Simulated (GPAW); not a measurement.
# Ti on a Zr site in ZrSi2: the Ti K absorption edge

What would an atomic-resolution core-loss or X-ray measurement see at and around this defect? System: Ti on a Zr site in ZrSi2.

Program: GPAW 26.7.0. Level of theory: X-ray absorption from dipole matrix elements to empty bands, plane-wave PAW PBE. Results are calculated unless marked as measured.

Report form: the programs' logs are mostly left out.

The database entry behind the starting cell differs from later determinations by our own check (a about 0.3 % long), so it need not match the best structure at ambient conditions.

### Step 1. Set-up

The cell holds 24 atoms: 1 Ti, 7 Zr and 16 Si. Its edges and angles: a = 7.412 Å, b = 7.597 Å, c = 8.226 Å, α = 83.7°, β = 116.8°, γ = 104.1°. It derives from ZrSi2. Ti on a Zr site, neutral, in a 24-site supercell of ZrSi2.

### Step 2. Relaxation

Bond lengths around the absorber set the edge shape, so the atoms are relaxed before any spectrum.

The input, relax.py:

```python
import numpy as np
from ase import Atoms
from ase.parallel import parprint, paropen
from gpaw import GPAW, PW, FermiDirac, Mixer, MixerDif, setup_paths
from ase.optimize import BFGS

atoms = Atoms('TiZr7Si16',
    cell=[[-7.412, 0, 0],
     [1.853, -7.3675, 0],
     [3.706, 0, 7.344]],
    scaled_positions=[[0.6152, 0.2108, 0.125],
     [0.8652, 0.2108, 0.625],
     [0.1152, 0.2108, 0.125],
     [0.3652, 0.2108, 0.625],
     [0.1348, 0.7892, 0.375],
     [0.3848, 0.7892, 0.875],
     [0.6348, 0.7892, 0.375],
     [0.8848, 0.7892, 0.875],
     [0.9377, 0.5008, 0.125],
     [0.1877, 0.5008, 0.625],
     [0.4377, 0.5008, 0.125],
     [0.6877, 0.5008, 0.625],
     [0.8123, 0.4992, 0.375],
     [0.0623, 0.4992, 0.875],
     [0.3123, 0.4992, 0.375],
     [0.5623, 0.4992, 0.875],
     [0.7864, 0.8956, 0.125],
     [0.0364, 0.8956, 0.625],
     [0.2864, 0.8956, 0.125],
     [0.5364, 0.8956, 0.625],
     [0.9636, 0.1044, 0.375],
     [0.2136, 0.1044, 0.875],
     [0.4636, 0.1044, 0.375],
     [0.7136, 0.1044, 0.875]],
    pbc=True)
atoms.calc = GPAW(legacy_gpaw=True, mode=PW(400, force_complex_dtype=True), xc='PBE', setups={},
    kpts={'size': (3, 3, 3), 'gamma': True}, occupations=FermiDirac(0.08),
    charge=0, mixer=Mixer(0.1, 5, 50), maxiter=150,
    convergence={'density': 0.0001, 'eigenstates': 1e-6}, txt='relax.txt')
steps = []
opt = BFGS(atoms, logfile='-')
opt.attach(lambda: steps.append([atoms.get_potential_energy(), float(np.linalg.norm(atoms.get_forces(), axis=1).max())]))
done = opt.run(fmax=0.06, steps=35)
out = dict(done=bool(done), steps=steps, frac=atoms.get_scaled_positions().tolist())
import json
with paropen('out.json', 'w') as f:
    json.dump(out, f)
```

The run is started by

```console
$ OMP_NUM_THREADS=1 mpirun -n 4 gpaw python relax.py
```

Wall time 4 min (4 MPI ranks of Intel Xeon 6975P-C (Granite Rapids), shared host); peak memory 0.46 GiB; 16 min of CPU time.

In 7 steps the energy fell by 139 meV (energies extrapolated to zero smearing) and the largest force to 0.050 eV/Å. Atom 24 (Si; the text counts from 1, the script from 0) is among those that moved most, by 0.08 Å.

### Step 3. Ground state of the crystal

A plain self-consistent run shows whether there is a gap, which decides the set-up of the core-hole run.

The input, scf.py:

```python
import numpy as np
from ase import Atoms
from ase.parallel import parprint, paropen
from gpaw import GPAW, PW, FermiDirac, Mixer, MixerDif, setup_paths
from gpaw.test import gen
setup_paths.insert(0, '.')
gen('Ti', name='nch1s', xcname='PBE', corehole=(1, 0, 0), write_xml=True)
from gpaw.mpi import world
world.barrier()

atoms = Atoms('TiZr7Si16',
    cell=[[-7.412, 0, 0],
     [1.853, -7.3675, 0],
     [3.706, 0, 7.344]],
    scaled_positions=[[0.6161246, 0.2130253, 0.1249998],
     [0.8665119, 0.208477, 0.6285533],
     [0.1148992, 0.2088527, 0.125],
     [0.3629587, 0.208477, 0.6214468],
     [0.1335088, 0.7895654, 0.3736372],
     [0.3847315, 0.7879501, 0.8747765],
     [0.6349549, 0.7879501, 0.3752234],
     [0.8848715, 0.7895654, 0.8763628],
     [0.9320897, 0.4940401, 0.1250002],
     [0.1862703, 0.4983131, 0.6247814],
     [0.4389957, 0.4938865, 0.1250002],
     [0.6864891, 0.4983131, 0.6252191],
     [0.8102413, 0.4949073, 0.3716192],
     [0.0631431, 0.5001425, 0.8755585],
     [0.3125844, 0.5001425, 0.3744411],
     [0.5636219, 0.4949072, 0.8783805],
     [0.7835154, 0.8954715, 0.125],
     [0.0366199, 0.8963447, 0.6251132],
     [0.2889738, 0.8946719, 0.125],
     [0.5365067, 0.896345, 0.6248868],
     [0.9577036, 0.1121981, 0.3716217],
     [0.2235078, 0.1118574, 0.878538],
     [0.4699702, 0.1118579, 0.3714617],
     [0.7110817, 0.1121986, 0.8783789]],
    pbc=True)
atoms.calc = calc = GPAW(legacy_gpaw=True, mode=PW(400, force_complex_dtype=True), xc='PBE', setups={0: 'nch1s'},
    kpts={'size': (2, 2, 2), 'gamma': True}, occupations=FermiDirac(0.05),
    charge=0, mixer=Mixer(0.1, 5, 50), maxiter=150,
    convergence={'density': 0.0001, 'eigenstates': 1e-6}, txt='scf.txt')
energy = atoms.get_potential_energy() + calc.get_reference_energy()
ef = calc.get_fermi_level()
out = dict(energy=energy, fermi=ef, forces=atoms.get_forces().tolist())
parprint(f'all-electron energy {energy:.4f} eV, Fermi level {ef:.4f} eV')
ev = np.array([[calc.get_eigenvalues(k, s) for k in range(len(calc.get_ibz_k_points()))] for s in range(calc.get_number_of_spins())])
out['homo'], out['lumo'], out['counts'] = ev[ev < ef].max(), ev[ev > ef].min(), sorted(set((ev < ef).sum((0, 2)).tolist()))
out['filled'] = (ev[:, 0] < ef).sum(1).tolist()
import json
with paropen('out.json', 'w') as f:
    json.dump(out, f)
```

The run is started by

```console
$ OMP_NUM_THREADS=1 mpirun -n 4 gpaw python scf.py
```

The job ended after 35 s (4 MPI ranks; peak memory 0.4 GiB; 2.3 min of CPU time).

The mesh shows no gap, so the system is treated as a metal and the core electron is put at the Fermi level (neutral cell).

### Step 4. Reference energy of the cell

The photon energy needs a difference of total energies, so the cell and mesh of the coming hole run are first run without a hole.

scf.py: that of step 3 with these lines changed.

```diff
@@ -40,3 +40,3 @@
 atoms.calc = calc = GPAW(legacy_gpaw=True, mode=PW(400, force_complex_dtype=True), xc='PBE', setups={0: 'nch1s'},
-    kpts={'size': (2, 2, 2), 'gamma': True}, occupations=FermiDirac(0.05),
+    kpts={'size': (3, 2, 3), 'gamma': True}, occupations=FermiDirac(0.1),
     charge=0, mixer=Mixer(0.1, 5, 50), maxiter=150,
```

Elapsed: 39 s, on 4 MPI ranks; peak memory 0.33 GiB.

Reference energy: -834820.271 eV with the cores included.

### Step 5. Spectrum with XCH, Ti atom 1

The holes are 7.4 Å apart. In GPAW the data set carries the hole's charge, so charge=0 means a charged cell and charge=-1 a neutral one. The excited electron is kept in the cell, where it fills the lowest empty states and screens the hole. After the field has converged, empty bands are computed with the density fixed and the dipole matrix elements are summed.

The absorber has 8 Si at 2.66 to 2.76 Å and 2 Si at 2.97 to 2.98 Å (10-fold; the defect atom itself).

The input, xas.py:

```python
import numpy as np
from ase import Atoms
from ase.parallel import parprint, paropen
from gpaw import GPAW, PW, FermiDirac, Mixer, MixerDif, setup_paths
from gpaw.test import gen
setup_paths.insert(0, '.')
gen('Ti', name='fch1s', xcname='PBE', corehole=(1, 0, 1), write_xml=True)
from gpaw.mpi import world
world.barrier()

atoms = Atoms('TiZr7Si16',
    cell=[[-7.412, 0, 0],
     [1.853, -7.3675, 0],
     [3.706, 0, 7.344]],
    scaled_positions=[[0.6161246, 0.2130253, 0.1249998],
     [0.8665119, 0.208477, 0.6285533],
     [0.1148992, 0.2088527, 0.125],
     [0.3629587, 0.208477, 0.6214468],
     [0.1335088, 0.7895654, 0.3736372],
     [0.3847315, 0.7879501, 0.8747765],
     [0.6349549, 0.7879501, 0.3752234],
     [0.8848715, 0.7895654, 0.8763628],
     [0.9320897, 0.4940401, 0.1250002],
     [0.1862703, 0.4983131, 0.6247814],
     [0.4389957, 0.4938865, 0.1250002],
     [0.6864891, 0.4983131, 0.6252191],
     [0.8102413, 0.4949073, 0.3716192],
     [0.0631431, 0.5001425, 0.8755585],
     [0.3125844, 0.5001425, 0.3744411],
     [0.5636219, 0.4949072, 0.8783805],
     [0.7835154, 0.8954715, 0.125],
     [0.0366199, 0.8963447, 0.6251132],
     [0.2889738, 0.8946719, 0.125],
     [0.5365067, 0.896345, 0.6248868],
     [0.9577036, 0.1121981, 0.3716217],
     [0.2235078, 0.1118574, 0.878538],
     [0.4699702, 0.1118579, 0.3714617],
     [0.7110817, 0.1121986, 0.8783789]],
    pbc=True)
atoms.calc = calc = GPAW(legacy_gpaw=True, mode=PW(400, force_complex_dtype=True), xc='PBE', setups={0: 'fch1s'},
    kpts={'size': (3, 2, 3), 'gamma': True}, occupations=FermiDirac(0.1),
    charge=-1, mixer=Mixer(0.1, 5, 50), maxiter=150,
    convergence={'density': 0.0001, 'eigenstates': 1e-6}, txt='scf.txt')
energy = atoms.get_potential_energy() + calc.get_reference_energy()
ef = calc.get_fermi_level()
out = dict(energy=energy, fermi=ef, forces=atoms.get_forces().tolist())
parprint(f'all-electron energy {energy:.4f} eV, Fermi level {ef:.4f} eV')
ev = np.array([[calc.get_eigenvalues(k, s) for k in range(len(calc.get_ibz_k_points()))] for s in range(calc.get_number_of_spins())])
out['homo'], out['lumo'], out['counts'] = ev[ev < ef].max(), ev[ev > ef].min(), sorted(set((ev < ef).sum((0, 2)).tolist()))
out['filled'] = (ev[:, 0] < ef).sum(1).tolist()

from ase.units import Ha
from gpaw.xas import dipole_matrix_elements
nb = int(calc.get_number_of_electrons() / 2) + 227
top, nb = nb, nb + 8 + nb // 12
nscf = calc.fixed_density(kpts={'size': (3, 3, 3), 'gamma': True}, nbands=nb,
    convergence={'bands': top, 'eigenstates': 5e-3}, maxiter=60, txt='nscf.txt')
cell = atoms.cell.array
ops = [cell.T @ U.T @ np.linalg.inv(cell.T) for U in nscf.wfs.kd.symmetry.op_scc]
E = np.arange(-6, 28, 0.1)
fwhm = np.interp(E, [4, 25], [0.94, 3.5])
Y, X, zero, highest = 0, 0, 1e9, 1e9
for spin in range(nscf.get_number_of_spins()):
    wfs = nscf.wfs
    mine = wfs.bd.get_slice()  # this rank's bands
    A = dipole_matrix_elements(wfs.setups[0])
    eps = np.zeros((wfs.kd.nibzkpts, nb))
    d = np.zeros((3, A.shape[1], wfs.kd.nibzkpts, nb), complex)
    for kpt in wfs.kpt_u:
        if kpt.s == spin and 0 in kpt.P_ani:
            eps[kpt.k, mine] = kpt.eps_n * Ha
            d[:, :, kpt.k, mine] = (kpt.weight * wfs.nspins / 2) ** 0.5 * np.inner(A, kpt.P_ani[0])
    world.sum(eps)
    world.sum(d)
    T = np.einsum('amkn,bmkn->abkn', d, d.conj()).real
    T = sum(np.einsum('ai,ijkn,bj->abkn', R, T, R) for R in ops) / len(ops)
    empty = eps > ef
    zero, highest = min(zero, eps[empty].min()), min(highest, eps[:, top - 1].min())
    lines = [(eps, T, empty)] if spin == 0 else lines + [(eps, T, empty)]
for eps, T, empty in lines:
    f = np.einsum('aakn->akn', T).reshape(3, -1)
    x = eps.ravel() - zero
    w = np.interp(x, E, fwhm) / 2.35482
    g = np.exp(-0.5 * ((E[:, None] - x) / w) ** 2) / (w * (2 * np.pi) ** 0.5)
    Y = Y + (f * empty.ravel()) @ g.T
    X = X + (f * ~empty.ravel()) @ g.T
out.update(E=E.round(2).tolist(), xas=Y.tolist(), xes=X.tolist(), zero=zero, valid=highest - zero, nk=len(eps), nb=nb)
for i in range(0, len(E), 10):
    parprint(f'{E[i]:7.2f}', *(f'{v:10.3e}' for v in Y[:, i]))
import json
with paropen('out.json', 'w') as f:
    json.dump(out, f)
```

The run is started by

```console
$ OMP_NUM_THREADS=1 mpirun -n 4 gpaw python xas.py
```

Wall time 3 min (4 MPI ranks); peak memory 0.71 GiB.

The Ti K spectrum, Ti atom 1, excited-electron core hole (neutral cell) (energy from the lowest empty level; intensity scaled to a mean of 1 over the first 20 eV):

| E (eV) | isotropic | ε ∥ x | ε ∥ y | ε ∥ z |
| --- | --- | --- | --- | --- |
| -2.0 | 0.00 | 0.00 | 0.00 | 0.00 |
| -1.4 | 0.00 | 0.00 | 0.00 | 0.00 |
| -0.8 | 0.00 | 0.00 | 0.01 | 0.00 |
| -0.2 | 0.05 | 0.04 | 0.07 | 0.05 |
| 0.4 | 0.15 | 0.14 | 0.14 | 0.16 |
| 1.0 | 0.28 | 0.34 | 0.17 | 0.34 |
| 1.6 | 0.55 | 0.67 | 0.35 | 0.64 |
| 2.2 | 0.63 | 0.84 | 0.49 | 0.55 |
| 2.8 | 0.58 | 0.62 | 0.58 | 0.54 |
| 3.4 | 0.66 | 0.69 | 0.53 | 0.75 |
| 4.0 | 0.96 | 1.16 | 0.60 | 1.12 |
| 4.6 | 1.05 | 1.11 | 0.93 | 1.10 |
| 5.2 | 1.05 | 0.99 | 1.22 | 0.95 |
| 5.8 | 1.04 | 1.06 | 1.13 | 0.93 |
| 6.4 | 1.10 | 1.04 | 1.10 | 1.16 |
| 7.0 | 1.24 | 1.03 | 1.36 | 1.32 |
| 7.6 | 1.20 | 0.89 | 1.59 | 1.12 |
| 8.2 | 1.08 | 0.83 | 1.53 | 0.89 |
| 8.8 | 1.05 | 0.98 | 1.25 | 0.92 |
| 9.4 | 1.02 | 1.05 | 0.97 | 1.03 |
| 10.0 | 0.87 | 0.86 | 0.77 | 0.98 |
| 10.6 | 0.73 | 0.70 | 0.67 | 0.82 |
| 11.2 | 0.69 | 0.72 | 0.63 | 0.74 |
| 11.8 | 0.74 | 0.83 | 0.62 | 0.78 |
| 12.4 | 0.83 | 0.92 | 0.70 | 0.86 |
| 13.0 | 0.96 | 1.01 | 0.87 | 0.98 |
| 13.6 | 1.10 | 1.15 | 1.08 | 1.07 |
| 14.2 | 1.21 | 1.26 | 1.27 | 1.11 |
| 14.8 | 1.27 | 1.28 | 1.40 | 1.12 |
| 15.4 | 1.27 | 1.23 | 1.46 | 1.12 |
| 16.0 | 1.26 | 1.18 | 1.49 | 1.11 |
| 16.6 | 1.26 | 1.16 | 1.52 | 1.11 |
| 17.2 | 1.30 | 1.18 | 1.58 | 1.15 |
| 17.8 | 1.37 | 1.26 | 1.62 | 1.23 |
| 18.4 | 1.46 | 1.41 | 1.62 | 1.34 |
| 19.0 | 1.52 | 1.58 | 1.57 | 1.43 |
| 19.6 | 1.55 | 1.68 | 1.48 | 1.49 |
| 20.2 | 1.53 | 1.68 | 1.38 | 1.52 |
| 20.8 | 1.48 | 1.61 | 1.30 | 1.53 |
| 21.4 | 1.44 | 1.52 | 1.26 | 1.54 |
| 22.0 | 1.41 | 1.44 | 1.24 | 1.55 |
| 22.6 | 1.40 | 1.39 | 1.24 | 1.57 |
| 23.2 | 1.40 | 1.38 | 1.24 | 1.57 |
| 23.8 | 1.40 | 1.39 | 1.24 | 1.56 |
| 24.4 | 1.38 | 1.39 | 1.24 | 1.52 |
| 25.0 | 1.35 | 1.36 | 1.23 | 1.45 |
| 25.6 | 1.28 | 1.29 | 1.21 | 1.36 |

Main maxima below 25 eV (height): 2.0 eV (0.63), 7.2 eV (1.25) and 19.6 eV (1.55). A K edge sees empty p states, which here mix into the lowest empty bands, so that weight starts at the zero.

The total-energy difference is 4983.71 eV. One term is added: -22.82 eV, since the hole is spin-paired here and a spin-polarised one costs that much less in the free atom (computed apart). The photon energy is then 4960.89 eV. The tabulated edge of the element is 4966 eV. The functional leaves an error of a few eV in such absolute values.

### Step 6. Reference energy of the cell

The absorbing element, whose data set is made anew, changes for the next run, so it gets a reference energy of its own.

scf.py: that of step 4 with these lines changed.

```diff
@@ -6,3 +6,3 @@
 setup_paths.insert(0, '.')
-gen('Ti', name='nch1s', xcname='PBE', corehole=(1, 0, 0), write_xml=True)
+gen('Si', name='nch1s', xcname='PBE', corehole=(1, 0, 0), write_xml=True)
 from gpaw.mpi import world
@@ -39,3 +39,3 @@
     pbc=True)
-atoms.calc = calc = GPAW(legacy_gpaw=True, mode=PW(400, force_complex_dtype=True), xc='PBE', setups={0: 'nch1s'},
+atoms.calc = calc = GPAW(legacy_gpaw=True, mode=PW(400, force_complex_dtype=True), xc='PBE', setups={21: 'nch1s'},
     kpts={'size': (3, 2, 3), 'gamma': True}, occupations=FermiDirac(0.1),
```

The run is started by

```console
$ OMP_NUM_THREADS=1 mpirun -n 4 gpaw python scf.py
```

Elapsed: 40 s, on 4 MPI ranks; peak memory 0.34 GiB; 2.7 min of CPU time.

Reference energy: -834820.271 eV with the cores included.

### Step 7. Spectrum with XCH, Si atom 22

The holes are 7.4 Å apart. The excited electron is kept in the cell, where it fills the lowest empty states and screens the hole. After the field has converged, empty bands are computed with the density fixed and the dipole matrix elements are summed.

The absorber has 2 Si at 2.42 to 2.45 Å, 1 Ti at 2.67 Å, 3 Zr at 2.71 to 2.74 Å and 2 Zr at 2.99 to 3.04 Å (8-fold; 2.7 Å from the defect atom).

xas.py: that of step 5 with these lines changed.

```diff
@@ -6,3 +6,3 @@
 setup_paths.insert(0, '.')
-gen('Ti', name='fch1s', xcname='PBE', corehole=(1, 0, 1), write_xml=True)
+gen('Si', name='fch1s', xcname='PBE', corehole=(1, 0, 1), write_xml=True)
 from gpaw.mpi import world
@@ -39,3 +39,3 @@
     pbc=True)
-atoms.calc = calc = GPAW(legacy_gpaw=True, mode=PW(400, force_complex_dtype=True), xc='PBE', setups={0: 'fch1s'},
+atoms.calc = calc = GPAW(legacy_gpaw=True, mode=PW(400, force_complex_dtype=True), xc='PBE', setups={21: 'fch1s'},
     kpts={'size': (3, 2, 3), 'gamma': True}, occupations=FermiDirac(0.1),
@@ -60,3 +60,3 @@
 E = np.arange(-6, 28, 0.1)
-fwhm = np.interp(E, [4, 25], [0.94, 3.5])
+fwhm = np.interp(E, [4, 25], [0.9, 3.5])
 Y, X, zero, highest = 0, 0, 1e9, 1e9
@@ -65,3 +65,3 @@
     mine = wfs.bd.get_slice()  # this rank's bands
-    A = dipole_matrix_elements(wfs.setups[0])
+    A = dipole_matrix_elements(wfs.setups[21])
     eps = np.zeros((wfs.kd.nibzkpts, nb))
@@ -69,5 +69,5 @@
     for kpt in wfs.kpt_u:
-        if kpt.s == spin and 0 in kpt.P_ani:
+        if kpt.s == spin and 21 in kpt.P_ani:
             eps[kpt.k, mine] = kpt.eps_n * Ha
-            d[:, :, kpt.k, mine] = (kpt.weight * wfs.nspins / 2) ** 0.5 * np.inner(A, kpt.P_ani[0])
+            d[:, :, kpt.k, mine] = (kpt.weight * wfs.nspins / 2) ** 0.5 * np.inner(A, kpt.P_ani[21])
     world.sum(eps)
```

The run is started by

```console
$ OMP_NUM_THREADS=1 mpirun -n 4 gpaw python xas.py
```

Wall time 2.8 min (4 MPI ranks); peak memory 0.72 GiB; 11 min of CPU time.

The Si K spectrum, Si atom 22, excited-electron core hole (neutral cell) (energy from the lowest empty level; intensity scaled to a mean of 1 over the first 20 eV):

| E (eV) | isotropic | ε ∥ x | ε ∥ y | ε ∥ z |
| --- | --- | --- | --- | --- |
| -2.00 | 0.00 | 0.00 | 0.00 | 0.00 |
| -1.25 | 0.00 | 0.00 | 0.00 | 0.00 |
| -0.50 | 0.08 | 0.05 | 0.12 | 0.08 |
| 0.25 | 0.77 | 0.45 | 1.25 | 0.61 |
| 1.00 | 1.21 | 0.72 | 1.93 | 0.96 |
| 1.75 | 1.37 | 1.15 | 1.60 | 1.38 |
| 2.50 | 1.26 | 0.93 | 1.74 | 1.11 |
| 3.25 | 1.33 | 1.08 | 1.70 | 1.21 |
| 4.00 | 1.47 | 1.54 | 1.43 | 1.44 |
| 4.75 | 1.34 | 1.51 | 1.35 | 1.15 |
| 5.50 | 1.29 | 1.36 | 1.34 | 1.17 |
| 6.25 | 1.16 | 1.15 | 0.97 | 1.35 |
| 7.00 | 1.17 | 1.14 | 0.96 | 1.40 |
| 7.75 | 1.01 | 1.05 | 0.88 | 1.11 |
| 8.50 | 0.86 | 1.06 | 0.68 | 0.84 |
| 9.25 | 0.87 | 1.11 | 0.66 | 0.83 |
| 10.00 | 0.82 | 0.92 | 0.65 | 0.88 |
| 10.75 | 0.81 | 0.76 | 0.66 | 1.01 |
| 11.50 | 0.82 | 0.78 | 0.67 | 1.01 |
| 12.25 | 0.84 | 0.79 | 0.75 | 0.98 |
| 13.00 | 0.91 | 0.79 | 0.91 | 1.03 |
| 13.75 | 0.95 | 0.80 | 0.97 | 1.08 |
| 14.50 | 0.93 | 0.82 | 0.90 | 1.06 |
| 15.25 | 0.85 | 0.79 | 0.80 | 0.95 |
| 16.00 | 0.78 | 0.74 | 0.74 | 0.85 |
| 16.75 | 0.77 | 0.71 | 0.76 | 0.84 |
| 17.50 | 0.80 | 0.72 | 0.83 | 0.87 |
| 18.25 | 0.83 | 0.72 | 0.90 | 0.87 |
| 19.00 | 0.84 | 0.73 | 0.96 | 0.82 |
| 19.75 | 0.84 | 0.74 | 1.01 | 0.76 |
| 20.50 | 0.83 | 0.77 | 1.03 | 0.71 |
| 21.25 | 0.83 | 0.80 | 1.02 | 0.67 |
| 22.00 | 0.82 | 0.83 | 0.98 | 0.65 |
| 22.75 | 0.81 | 0.85 | 0.94 | 0.65 |
| 23.50 | 0.81 | 0.86 | 0.91 | 0.66 |
| 24.25 | 0.82 | 0.87 | 0.91 | 0.67 |
| 25.00 | 0.82 | 0.87 | 0.92 | 0.68 |
| 25.75 | 0.83 | 0.86 | 0.92 | 0.70 |

Main maxima below 24 eV (height): 1.6 eV (1.39), 3.8 eV (1.50), 13.9 eV (0.95) and 19.5 eV (0.84). A K edge sees empty p states on the absorber.

The total-energy difference is 1851.42 eV. One term is added: -14.97 eV, since the hole is spin-paired here and a spin-polarised one costs that much less in the free atom (computed apart). The photon energy is then 1836.45 eV. The tabulated edge of the element is 1839 eV. The functional leaves an error of a few eV in such absolute values.

(Continued in part 2 of 2.)

[Logs are printed without paths, hosts, clocks, repeated set-up lines and the standing remarks that a program may print on its own settings, such as how far it seeks lower states.]

[Hosts, paths, dates, database ids (printed as entryN), source tags and the programs' standing remarks are cut or masked in the printed files.]

[Lists of maxima count a maximum above −3 eV only where it reaches 4 % of the highest in the window and stands out from its surroundings by 2 % of it (1.5 % where it reaches 55 %); shoulders and weaker maxima are passed over, and of the rest the first, up to two pre-edge ones and the few strongest are named.]
